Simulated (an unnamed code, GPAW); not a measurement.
## Accuracy in the optics of TiTe2 (model structure)

Settings are changed, step by step, from a base run on TiTe2 (model structure). The structure is a model built here, which may or may not match a known phase. The cell is first relaxed with the unnamed code.

Method: DFT, PBE, plane-wave PAW (GPAW data sets), scalar-relativistic, RPA, optical limit, in GPAW 26.7.0.

**1. Set-up**

The cell holds 3 atoms: 2 Te and 1 Ti. Its edges and angles: a = 3.873 Å, b = 3.873 Å, c = 30.548 Å, α = 90.0°, β = 90.0°, γ = 120.0°. All Hf replaced by Ti in a single layer of HfTe2. Vacuum lies along c. The height across the vacuum is the one that the program set for its solve, not the one typed.

**2. Relaxation**

Spectra hang on bond lengths, so the cell is first brought to its minimum.

This step: DFT, PBE, plane-wave PAW, default files, scalar-relativistic, relaxation (unnamed code).

input.yaml reads:

```yaml
crystal:
  lattice:
    - [3.8728937156, 0.0, 0.0]
    - [-1.9364468578, 3.3540243438, 0.0]
    - [0.0, 0.0, 19.47821574]
  atoms:
    - { symbol: Te, position: [0.3333333333, 0.6666666667, 0.41338784] }
    - { symbol: Te, position: [0.6666666667, 0.3333333333, 0.58661216] }
    - { symbol: Ti, position: [0.0, 0.0, 0.5] }
  periodic: [true, true, false]
kpoints:
  mp_grid: { grid: [7, 7, 1] }
scf:
  occupations: { method: fermi_dirac, width: 0.05 }
hamiltonian:
  xc: pbe
output:
  forces: true
  stress: true
relax:
  f_tol: 0.02
  max_steps: 50
  cell: {}
```

On the command line:

```
> dft run input.yaml --threads 1 --pin off --max-ram 4096MiB --backend cpu --events-out ev --progress --plain --runs-dir out
```

Numbers of over 12 decimals in the logs are rounded to 6 here.

The log of the run:

```text
[...]
F+E_penalty+E_count = -16461.65450496 eV   max|allowed force component| = 3.482e-3 eV/Å   (the final SCF, on the basis selected at the relaxed cell)
  cell:  # Å, volume = 373.3559 Å³
    - [3.756673, 0.0, 0]
    - [-1.878336, 3.253374, 0]
    - [0, 0, 30.548201]
  atoms:
    - { symbol: Te, position: [0.333333, 0.666667, 0.261797] }
    - { symbol: Te, position: [0.666667, 0.333333, 0.375826] }
    - { symbol: Ti, position: [0, 0, 0.318811] }
[key lines of the parts left out:]
SCF converged after 6 iterations
Free energy (F): -16461.654505 eV
Fermi energy:    -4.908366 eV
P = ½ c Tr σ = 0.0047 N/m
```

Elapsed: 36 s, on 1 thread of Arm Neoverse V1, shared host; peak memory 0.56 GiB.

With the open boundary the program solves in a cell lengthened to 30.5 Å along the normal; volumes below are of that cell.

Step by step:

```csv
step,energy less that of the first step (eV),largest force component (eV/Å),volume (Å³)
1,0.0000,0.0084,396.81
2,-0.0288,0.0465,382.38
3,-0.0258,0.2637,372.85
4,-0.0330,0.0006,377.72
5,-0.0343,0.0033,373.36
6*,-0.0336,0.0035,373.36
```

Relaxation steps marked * repeat the geometry before them on a plane-wave basis chosen anew for their cell, so energy and pressure can jump there. Relaxation step 3 was tried and not accepted.

The run keeps the 12 symmetry operations that it works with, so distortions that break them were not tested.

```csv
cell as run,before,after,change
a (Å),3.873,3.757,-3.0 %
b (Å),3.873,3.757,-3.0 %
```

The atoms that moved most (Å, along periodic axes as changes of fractional coordinates times the final cell, across vacuum about the mean position):

```csv
atom,dx,dy,dz,length
Te1,0.000,0.000,-0.055,0.055
Te2,0.000,0.000,0.055,0.055
```

Final coordinates:

```xyz
3
Lattice="3.7567 0.0000 0.0000 -1.8783 3.2534 0.0000 0.0000 0.0000 30.5482" Properties=species:S:1:pos:R:3
Te    0.0000    2.1689    7.9974
Te    1.8783    1.0845   11.4808
Ti    0.0000    0.0000    9.7391
```

The relaxation ends with a largest force component of 0.0035 eV/Å.

**3. Ground state**

The self-consistent density comes first; it also tells whether there is a gap, which decides the occupations and the need for a Drude term.

This step: DFT, PBE, plane-wave PAW (GPAW data sets), scalar-relativistic, ground state (GPAW 26.7.0).

The cell differs from the one that the last finished run ended in (c 30.548 → 19.478 Å).

gs.py reads:

```python
from ase import Atoms
from ase.dft.bandgap import bandgap
from gpaw import GPAW, PW, FermiDirac

atoms = Atoms(['Te', 'Te', 'Ti'],
              cell=[[3.756672794368, 0.000000000000, 0.000000000000],
                    [-1.878336397184, 3.253374073628, 0.000000000000],
                    [0.000000000000, 0.000000000000, 19.478215740000]],
              scaled_positions=[[0.333333333333, 0.666666666667, 0.410582881100],
                                [0.666666666667, 0.333333333333, 0.589417118900],
                                [1.000000000000, 1.000000000000, 0.500000000000]],
              pbc=[True, True, False])
atoms.calc = GPAW(mode=PW(450), xc='PBE', kpts={'size': (7, 7, 1), 'gamma': True},
                  occupations=FermiDirac(0.05), maxiter=150, txt='gs.txt')
print('energy (eV)', atoms.get_potential_energy())
print('Fermi level (eV)', atoms.calc.get_fermi_level())
print('valence electrons', atoms.calc.get_number_of_electrons())
print('gap (eV)', bandgap(atoms.calc, output=None)[0])
print('direct gap (eV)', bandgap(atoms.calc, direct=True, output=None)[0])
atoms.calc.write('gs.gpw')
```

On the command line:

```
> OMP_NUM_THREADS=1 python gs.py
```

The log of the run:

```text
__  _  _
 | _ |_)|_||  |
 |__||  | ||/\| - 26.7.0

Versions:
  Python: 3.12.14
  ASE:    3.29.0
  Numpy:  2.5.5
  Scipy:  1.18.1
  Libxc:  7.0.0

Input parameters:
  mode=PW(ecut=450.000000),
  kpts=MonkhorstPack(size=(7, 7, 1), gamma=True),
  maxiter=150,
  occupations=Occupations(name='fermi-dirac', width=0.05, fixmagmom=False),
  xc=XC(name='PBE')

Diagonalizing LCAO Hamiltonian
Converting LCAO to pw mode

[...]
|          0 |       -58.510 |     2.000 |
|        ... |               |           |
|          2 |       -34.761 |     2.000 |
|          3 |       -34.731 |     2.000 |
[...]
|         17 |         3.128 |     0.000 |
|         18 |         3.573 |     0.000 |

No gap
No difference between direct/indirect transitions
vacuum-level: 3.864  # V

--- standard output ---
energy (eV) -15.110807
Fermi level (eV) -1.055377
valence electrons 24.0
gap (eV) 0.0
direct gap (eV) 0.0
[key lines of the parts left out:]
Converged in 13 steps
Free energy:     -15.119994
dipole moment: (-17.925078, 10.348926, -0.000552)  # |e|*Ang
```

This step gave:

- energy: -15.11 eV
- Fermi energy: -1.055 eV
- electrons: 24

There are states at the Fermi level within the smearing, so the occupations stay smeared and the carriers get a Drude term.

**4. Bands for the response**

At the fixed density, many empty bands are solved on the mesh of the response, since the spectrum sums over them.

This step: DFT, PBE, plane-wave PAW (GPAW data sets), scalar-relativistic, bands at fixed density (GPAW 26.7.0).

nscf.py reads:

```python
from ase.dft.bandgap import bandgap
from gpaw import GPAW, FermiDirac

calc = GPAW('gs.gpw').fixed_density(kpts={'size': (24, 24, 1), 'gamma': True}, nbands=57, convergence={'bands': 51},
                                    occupations=FermiDirac(0.05), txt='nscf.txt')
print('gap (eV)', bandgap(calc, output=None)[0])
print('direct gap (eV)', bandgap(calc, direct=True, output=None)[0])
print('top band over the Fermi level (eV)', min(calc.get_eigenvalues(kpt=k)[50] for k in range(len(calc.get_ibz_k_points()))) - calc.get_fermi_level())
calc.write('full.gpw', mode='all')
```

On the command line:

```
> OMP_NUM_THREADS=1 python nscf.py
```

The log of the run:

```text
Diagonalizing LCAO Hamiltonian
Converting LCAO to pw mode
convergence criteria:
- Maximum integral of absolute [eigenst]ate change: 4e-08 eV^2 / valence electron
maximum number of iterations: 150

SCF iterations
|iter     |      energy | eigst |  dens |
|iter:   1||             | +3.50 |       |
|iter:   2||             | +2.11 |       |
|iter:   3||             | +1.20 |       |
[...]
|iter:  14||             | -6.97 |       |
|iter:  15||             | -7.36 |       |
|iter:  16||             | -7.75c|       |
SCF steps: 16
  __  _  _
 | _ |_)|_||  |
 |__||  | ||/\| - 26.7.0

Versions:
  Python: 3.12.14
  ASE:    3.29.0
  Numpy:  2.5.5
  Scipy:  1.18.1
  Libxc:  7.0.0

Input parameters:
  mode=PW(ecut=450.000000),
  convergence={'bands': 51},
  gpts=array([20, 20, 96]),
  kpts=MonkhorstPack(size=(24, 24, 1), gamma=True),
  maxiter=150,
  nbands=57,
  occupations=Occupations(name='fermi-dirac', width=0.05, fixmagmom=False),
  parallel={},
  xc=XC(name='PBE')

--- standard output ---
gap (eV) 0.0
direct gap (eV) 0.0
top band over the Fermi level (eV) 16.644157
```

**5. Dielectric function, RPA**

Local fields let the induced charge screen the field inside the cell, which as a rule lowers ε, most along directions where the density is uneven.

This step: DFT, PBE, plane-wave PAW (GPAW data sets), scalar-relativistic, RPA, optical limit (GPAW 26.7.0).

df.py reads:

```python
from gpaw.response.df import DielectricFunction

df = DielectricFunction('full.gpw', frequencies={'type': 'nonlinear', 'domega0': 0.03, 'omega2': 8},
                        ecut=50,
                        eta=0.1,
                        nbands=51,
                        truncation='2D',
                        rate=0.2,
                        txt='df.txt')
for direction in ['x', 'z']:
    df.get_polarizability(xc='RPA', direction=direction, filename=f'df_{direction}.csv')
```

On the command line:

```
> OMP_NUM_THREADS=1 python df.py
```

The log of the run:

```text
Using integrator: PointIntegrator
NonLinearFrequencyDescriptor(from 0.000 to 76.487 eV, 515 points)
Nonperiodic BCs:  [False False  True]
Using integrator: PointIntegrator
NonLinearFrequencyDescriptor(from 0.000 to 76.487 eV, 515 points)
Nonperiodic BCs:  [False False  True]
Using integrator: PointIntegrator

Calculating chi0 body with:
    Ground state adapter containing:
    Number of spins: 1
    Number of kpoints: 576
    Number of irreducible kpoints: 61
    Number of completely occupied states: 10
    Number of partially occupied states: 13

[...]
Integral kind: spectral function wings

Calculating drude chi0 with:
    Number of frequency points:515
    Plasma frequency decay rate: 0.2 eV

    Ground state adapter containing:
    Number of spins: 1
    Number of kpoints: 576
    Number of irreducible kpoints: 61
    Number of completely occupied states: 10
    Number of partially occupied states: 13

Symmetries of q_c:
    Direct symmetries (Uq -> q): 12
    Indirect symmetries (TUq -> q): 0
In total 12 allowed symmetries.

61 groups of equivalent kpoints. 89.409722% reduction.

Integral kind: intraband
Plasma frequency:
[[1.86-0.j 0.  +0.j 0.  +0.j]
 [0.  +0.j 1.86-0.j 0.  +0.j]
 [0.  +0.j 0.  +0.j 0.  +0.j]]
```

Numbers from this step:

```
strongest absorbance peak : 7.775 eV
peak absorbance           : 13.14 %
```

The absorbance of the free sheet, E ∥ x has structure finer than the step of the table below, so its rows give means over 0.5 eV, whole bins alone (the curve runs from 0.619 to 16.5 eV). Peaks (eV: height): 3.18: 13.0, 3.98: 12.8, 7.79: 13.1.

Table of absorbance of the free sheet, E ∥ x by photon energy; means over each step:

photon energy (eV), absorbance of the free sheet, E ∥ x (%) and a bar from the least value:
```
      1.0        7.3 #############
      1.5        4.8 ####
      2.0        6.1 #########
      2.5        7.0 ############
      3.0       10.4 #######################
      3.5       10.6 ########################
      4.0       12.0 #############################
      4.5        9.5 ####################
      5.0        6.4 ##########
      5.5        5.7 #######
      6.0        5.5 #######
      6.5        9.0 ###################
      7.0       10.6 ########################
      7.5       11.6 ############################
      8.0       12.3 ##############################
      8.5       10.6 ########################
      9.0        8.8 ##################
      9.5        7.3 #############
     10.0        7.2 ############
     10.5        6.2 #########
     11.0        5.9 ########
     11.5        5.4 ######
     12.0        5.6 #######
     12.5        5.1 #####
     13.0        4.4 ###
     13.5        4.4 ###
     14.0        4.2 ##
     14.5        4.2 ##
     15.0        4.2 ##
     15.5        4.1 ##
     16.0        3.6
```

**6. Local-field cutoff, 15 eV**

The size of the dielectric matrix is changed.

df.py reads:

```python
from gpaw.response.df import DielectricFunction

df = DielectricFunction('full.gpw', frequencies={'type': 'nonlinear', 'domega0': 0.03, 'omega2': 8},
                        ecut=15,
                        eta=0.1,
                        nbands=51,
                        truncation='2D',
                        rate=0.2,
                        txt='df.txt')
for direction in ['z']:
    df.get_polarizability(xc='RPA', direction=direction, filename=f'df_{direction}.csv')
```

On the command line:

```
> OMP_NUM_THREADS=1 python df.py
```

The log of the run:

```text
Using integrator: PointIntegrator
NonLinearFrequencyDescriptor(from 0.000 to 76.487 eV, 515 points)
Nonperiodic BCs:  [False False  True]
Using integrator: PointIntegrator
NonLinearFrequencyDescriptor(from 0.000 to 76.487 eV, 515 points)
Nonperiodic BCs:  [False False  True]
Using integrator: PointIntegrator

Calculating chi0 body with:
    Ground state adapter containing:
    Number of spins: 1
    Number of kpoints: 576
    Number of irreducible kpoints: 61
    Number of completely occupied states: 10
    Number of partially occupied states: 13

[...]
Integral kind: spectral function wings

Calculating drude chi0 with:
    Number of frequency points:515
    Plasma frequency decay rate: 0.2 eV

    Ground state adapter containing:
    Number of spins: 1
    Number of kpoints: 576
    Number of irreducible kpoints: 61
    Number of completely occupied states: 10
    Number of partially occupied states: 13

Symmetries of q_c:
    Direct symmetries (Uq -> q): 12
    Indirect symmetries (TUq -> q): 0
In total 12 allowed symmetries.

61 groups of equivalent kpoints. 89.409722% reduction.

Integral kind: intraband
Plasma frequency:
[[1.86-0.j 0.  +0.j 0.  +0.j]
 [0.  +0.j 1.86-0.j 0.  +0.j]
 [0.  +0.j 0.  +0.j 0.  +0.j]]
```

The local-field cutoff is low, so local fields may not be converged.

The runs together. Table of Im polarisability per area by photon energy; read off at these points:

```csv
photon energy (eV),base run (Å),"local-field cutoff, 15 eV (Å)"
1.0,0.00113,0.00115
1.5,0.00351,0.00419
2.0,0.00624,0.00695
2.5,0.00851,0.00912
3.0,0.00611,0.00645
3.5,0.00965,0.00973
4.0,0.00976,0.00974
4.5,0.0124,0.0126
5.0,0.0190,0.0190
5.5,0.0740,0.0744
6.0,0.0717,0.0711
6.5,0.0866,0.0848
7.0,0.0724,0.0703
7.5,0.0728,0.0687
8.0,0.0912,0.0877
8.5,0.103,0.111
9.0,0.152,0.151
9.5,0.152,0.155
10.0,0.196,0.181
10.5,0.190,0.173
11.0,0.201,0.180
11.5,0.198,0.179
12.0,0.217,0.199
12.5,0.224,0.216
13.0,0.249,0.230
13.5,0.316,0.282
14.0,0.326,0.299
14.5,0.375,0.347
15.0,0.477,0.438
15.5,0.623,0.572
16.0,0.679,0.621
16.5,0.990,0.891
```

**7. Tetrahedron sum**

Another way to do the sum over the zone.

df.py reads:

```python
from gpaw.response.df import DielectricFunction

df = DielectricFunction('full.gpw', frequencies={'type': 'nonlinear', 'domega0': 0.03, 'omega2': 8},
                        ecut=50,
                        eta=0.1,
                        nbands=51,
                        truncation='2D',
                        integrationmode='tetrahedron integration',
                        rate=0.2,
                        txt='df.txt')
for direction in ['x']:
    df.get_polarizability(xc='RPA', direction=direction, filename=f'df_{direction}.csv')
```

On the command line:

```
> OMP_NUM_THREADS=1 python df.py
```

The log of the run:

```text
Using integrator: TetrahedronIntegrator
NonLinearFrequencyDescriptor(from 0.000 to 76.487 eV, 515 points)
Nonperiodic BCs:  [False False  True]
Using integrator: TetrahedronIntegrator
NonLinearFrequencyDescriptor(from 0.000 to 76.487 eV, 515 points)
Nonperiodic BCs:  [False False  True]
Using integrator: TetrahedronIntegrator

Calculating chi0 body with:
    Ground state adapter containing:
    Number of spins: 1
    Number of kpoints: 576
    Number of irreducible kpoints: 61
    Number of completely occupied states: 10
    Number of partially occupied states: 13

[...]
In total 12 allowed symmetries.

61 groups of equivalent kpoints. 89.409722% reduction.

Calculating drude chi0 with:
    Number of frequency points:515
    Plasma frequency decay rate: 0.2 eV

    Ground state adapter containing:
    Number of spins: 1
    Number of kpoints: 576
    Number of irreducible kpoints: 61
    Number of completely occupied states: 10
    Number of partially occupied states: 13

Symmetries of q_c:
    Direct symmetries (Uq -> q): 12
    Indirect symmetries (TUq -> q): 0
In total 12 allowed symmetries.

61 groups of equivalent kpoints. 89.409722% reduction.

Plasma frequency:
[[0.91+0.j 0.  +0.j 0.  +0.j]
 [0.  +0.j 0.91+0.j 0.  -0.j]
 [0.  +0.j 0.  +0.j 0.  +0.j]]
```

Numbers from this step:

```
strongest absorbance peak : 4.162 eV
peak absorbance           : 14.35 %
```

The tetrahedron sum gives smoother curves; where it departs from the point sum, at least one of the two isn't converged on this mesh.

The absorbance of the free sheet has structure finer than the step of the table below, so its rows give means over 0.5 eV, whole bins alone (the curve runs from 0.619 to 16.5 eV). Peaks (eV: height): base run 3.18: 13.0, 3.98: 12.8, 7.79: 13.1; tetrahedron sum 3.22: 12.4, 4.16: 14.3, 8.45: 11.3.

The runs together. Table of absorbance of the free sheet by photon energy; means over each step:

```csv
photon energy (eV),base run (%),tetrahedron sum (%)
1.0,7.29,3.85
1.5,4.84,3.30
2.0,6.07,5.04
2.5,7.03,7.01
3.0,10.4,10.2
3.5,10.6,11.2
4.0,12.0,13.5
4.5,9.52,10.5
5.0,6.41,6.37
5.5,5.72,4.88
6.0,5.53,4.32
6.5,8.96,7.59
7.0,10.6,8.92
7.5,11.6,8.49
8.0,12.3,10.8
8.5,10.6,10.9
9.0,8.84,9.38
9.5,7.26,7.71
10.0,7.18,7.28
10.5,6.20,6.44
11.0,5.91,5.92
11.5,5.36,5.90
12.0,5.56,5.98
12.5,5.13,5.35
13.0,4.40,4.64
13.5,4.36,4.44
14.0,4.24,4.46
14.5,4.20,4.08
15.0,4.24,4.04
15.5,4.08,3.94
16.0,3.55,3.28
```

The strongest peak, at 7.77 eV before, now lies at 4.16 eV.

**8. A changed input**

In this try the input is made faulty on purpose, to show what that does.

df.py reads:

```python
from gpaw.response.df import DielectricFunction

df = DielectricFunction('full.gpw', frequencies={'type': 'nonlinear', 'domega0': 0.03, 'omega2': 8},
                        ecut=50,
                        eta=0.1,
                        nbands=51,
                        rate=0.2,
                        txt='df.txt')
for direction in ['z']:
    df.get_dielectric_function(xc='RPA', direction=direction, filename=f'df_{direction}.csv')
```

On the command line:

```
> OMP_NUM_THREADS=1 python df.py
```

The log of the run:

```text
Using integrator: PointIntegrator
NonLinearFrequencyDescriptor(from 0.000 to 76.487 eV, 515 points)
Nonperiodic BCs:  [False False  True]
Using integrator: PointIntegrator
NonLinearFrequencyDescriptor(from 0.000 to 76.487 eV, 515 points)
Nonperiodic BCs:  [False False  True]
Using integrator: PointIntegrator

Calculating chi0 body with:
    Ground state adapter containing:
    Number of spins: 1
    Number of kpoints: 576
    Number of irreducible kpoints: 61
    Number of completely occupied states: 10
    Number of partially occupied states: 13

    Linear response parametrization:
    q_c: [0.0, 0.0, 0.0]
    Number of frequency points: 515
    Planewave cutoff: 50.0
    Number of bands: 51
    Number of planewaves: 191
    Broadening (eta): 0.1

Integrating chi0 body.

Symmetries of q_c:
    Direct symmetries (Uq -> q): 12
    Indirect symmetries (TUq -> q): 0
In total 12 allowed symmetries.

61 groups of equivalent kpoints. 89.409722% reduction.

Integral kind: spectral function

Calculating chi0 optical extensions with:
    Ground state adapter containing:
    Number of spins: 1
    Number of kpoints: 576
    Number of irreducible kpoints: 61
    Number of completely occupied states: 10
    Number of partially occupied states: 13

    Linear response parametrization:
    Number of frequency points: 515
    Planewave cutoff: 50.0
    Number of bands: 51
    Number of planewaves: 191
    Broadening (eta): 0.1
Integrating chi0 head and wings.

Symmetries of q_c:
    Direct symmetries (Uq -> q): 12
    Indirect symmetries (TUq -> q): 0
In total 12 allowed symmetries.

61 groups of equivalent kpoints. 89.409722% reduction.

Integral kind: spectral function wings

Calculating drude chi0 with:
    Number of frequency points:515
    Plasma frequency decay rate: 0.2 eV

    Ground state adapter containing:
    Number of spins: 1
    Number of kpoints: 576
    Number of irreducible kpoints: 61
    Number of completely occupied states: 10
    Number of partially occupied states: 13

Symmetries of q_c:
    Direct symmetries (Uq -> q): 12
    Indirect symmetries (TUq -> q): 0
In total 12 allowed symmetries.

61 groups of equivalent kpoints. 89.409722% reduction.

Integral kind: intraband
Plasma frequency:
[[1.86-0.j 0.  +0.j 0.  +0.j]
 [0.  +0.j 1.86-0.j 0.  +0.j]
 [0.  +0.j 0.  +0.j 0.  +0.j]]
```

The run finished. A setting was moved off its sound value on purpose, so it serves as a test and not as the result.

The fault put into the input: no Coulomb truncation for a sheet.

The cure is to go back to the base run's input.

(Part 1 of 2 ends here.)

[Machine, clock and banner lines and Python warnings are left out of the logs.]

[Logs are printed without paths, hosts, clocks, repeated set-up lines and the standing remarks that a program may print on its own settings, such as how far it seeks lower states.]

[Hosts, paths, dates, database ids (printed as entryN), source tags and the programs' standing remarks are cut or masked in the printed files.]
